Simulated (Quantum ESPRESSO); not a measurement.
Consider Gd2TeO2 (I4/mmm).

```
Gd Te O
1.0
    -1.98100    1.98100    6.26600
     1.98100   -1.98100    6.26600
     1.98100    1.98100   -6.26600
Gd Te O
2 1 2
Direct
  0.66067 0.66067 0.00000
  0.33933 0.33933 0.00000
  0.00000 0.00000 0.00000
  0.75000 0.25000 0.50000
  0.25000 0.75000 0.50000
```

Absorber: atom 1, with 4 O at 2.28 Å (4-fold, site symmetry 4mm). Method: Quantum ESPRESSO XSpectra, LDA, full core hole (charged cell), 10-atom cell with 5.6 Å between holes, 4×3×4 k points, dipole transitions, Lorentzian half width 2 eV (not a setting of the program: the run's 0.4 eV curve was folded afterwards with a further Lorentzian), without spin-orbit coupling.

Question: What does the Gd L₃ edge look like?

Main maxima up to 30 eV above the zero (height): 2.2 eV (2.11). At an L edge the dipole rule selects empty d (and weakly s) states on the absorber, and the strong line at the onset measures the empty part of its d band. 

The Gd L₃ spectrum (energy from the lowest empty level; intensity scaled to a mean of 1 over the first 20 eV; folded afterwards to Lorentzian half width 2 eV; the points at xe0, where the cut of filled states can leave a spike, are interpolated; polarised curves are means over the symmetry-equivalent atoms):

| E (eV) | isotropic | ε ⊥ c | ε ∥ c |
| --- | --- | --- | --- |
| -2.0 | 0.55 | 0.54 | 0.59 |
| -1.4 | 0.71 | 0.68 | 0.75 |
| -0.8 | 0.92 | 0.88 | 0.98 |
| -0.2 | 1.18 | 1.15 | 1.26 |
| 0.4 | 1.50 | 1.47 | 1.55 |
| 1.0 | 1.80 | 1.79 | 1.82 |
| 1.6 | 2.03 | 2.04 | 2.01 |
| 2.2 | 2.11 | 2.13 | 2.06 |
| 2.8 | 2.05 | 2.08 | 1.98 |
| 3.4 | 1.90 | 1.94 | 1.83 |
| 4.0 | 1.73 | 1.77 | 1.64 |
| 4.6 | 1.53 | 1.57 | 1.45 |
| 5.2 | 1.33 | 1.37 | 1.26 |
| 5.8 | 1.15 | 1.18 | 1.09 |
| 6.4 | 1.00 | 1.01 | 0.96 |
| 7.0 | 0.88 | 0.88 | 0.86 |
| 7.6 | 0.79 | 0.79 | 0.80 |
| 8.2 | 0.75 | 0.74 | 0.76 |
| 8.8 | 0.72 | 0.71 | 0.75 |
| 9.4 | 0.72 | 0.70 | 0.75 |
| 10.0 | 0.71 | 0.69 | 0.76 |
| 10.6 | 0.71 | 0.69 | 0.76 |
| 11.2 | 0.71 | 0.69 | 0.75 |
| 11.8 | 0.70 | 0.68 | 0.74 |
| 12.4 | 0.69 | 0.68 | 0.71 |
| 13.0 | 0.68 | 0.67 | 0.69 |
| 13.6 | 0.67 | 0.67 | 0.68 |
| 14.2 | 0.66 | 0.66 | 0.66 |
| 14.8 | 0.64 | 0.64 | 0.64 |
| 15.4 | 0.63 | 0.63 | 0.63 |
| 16.0 | 0.62 | 0.62 | 0.61 |
| 16.6 | 0.62 | 0.62 | 0.61 |
| 17.2 | 0.62 | 0.62 | 0.61 |
| 17.8 | 0.62 | 0.63 | 0.61 |
| 18.4 | 0.62 | 0.63 | 0.62 |
| 19.0 | 0.62 | 0.62 | 0.62 |
| 19.6 | 0.62 | 0.62 | 0.61 |
| 20.2 | 0.61 | 0.61 | 0.60 |
| 20.8 | 0.59 | 0.59 | 0.59 |
| 21.4 | 0.58 | 0.58 | 0.58 |
| 22.0 | 0.57 | 0.57 | 0.57 |
| 22.6 | 0.57 | 0.56 | 0.57 |
| 23.2 | 0.56 | 0.56 | 0.57 |
| 23.8 | 0.56 | 0.56 | 0.56 |
| 24.4 | 0.56 | 0.55 | 0.57 |
| 25.0 | 0.56 | 0.55 | 0.57 |
| 25.6 | 0.57 | 0.56 | 0.58 |
| 26.2 | 0.58 | 0.57 | 0.59 |
| 26.8 | 0.59 | 0.58 | 0.61 |
| 27.4 | 0.60 | 0.59 | 0.62 |
| 28.0 | 0.61 | 0.60 | 0.64 |
| 28.6 | 0.62 | 0.61 | 0.64 |
| 29.2 | 0.63 | 0.62 | 0.65 |
| 29.8 | 0.64 | 0.63 | 0.65 |
| 30.4 | 0.65 | 0.64 | 0.65 |
| 31.0 | 0.65 | 0.65 | 0.65 |
| 31.6 | 0.66 | 0.66 | 0.64 |

Only the L₃ part is meant: spin–orbit coupling of the core level isn't computed and the L₂ copy isn't added. The run has no spin polarisation, although Gd can carry a moment. Lanthanide 4f electrons are frozen in the core. The holes are only 5.6 Å apart, so the shape is probably not converged with cell size; no larger cell was run here. The structure is a published determination, not relaxed.

Wall times of the underlying runs (LDA, Gd2TeO2, cutoff 47 Ry), all on 4 MPI ranks of Arm Neoverse V1, shared host:

| program | run | atoms | k-mesh | core hole | wall time |
| --- | --- | --- | --- | --- | --- |
| Quantum ESPRESSO's pw.x | SCF | 5 | 9×9×9 | – | 2 min |
| Quantum ESPRESSO's pw.x | SCF | 10 | 4×3×4 | FCH | 68 s |
| Quantum ESPRESSO's xspectra.x | absorption spectrum | 10 | 4×3×4 | FCH | 6 min |

Each time is that of one step. Some steps read the files of earlier runs, which need not all be listed here.

[Banner, clock and machine lines of the logs are left out without a mark of their own.]

[Logs are printed without paths, hosts, clocks, repeated set-up lines and the standing remarks that a program may print on its own settings, such as how far it seeks lower states.]

[Hosts, paths, dates, database ids (printed as entryN), source tags and the programs' standing remarks are cut or masked in the printed files.]

[Lists of maxima count a maximum above −3 eV only where it reaches 4 % of the highest in the window and stands out from its surroundings by 2 % of it (1.5 % where it reaches 55 %); shoulders and weaker maxima are passed over, and of the rest the first, up to two pre-edge ones and the few strongest are named.]

[This study's Quantum ESPRESSO runs used version 7.5.]
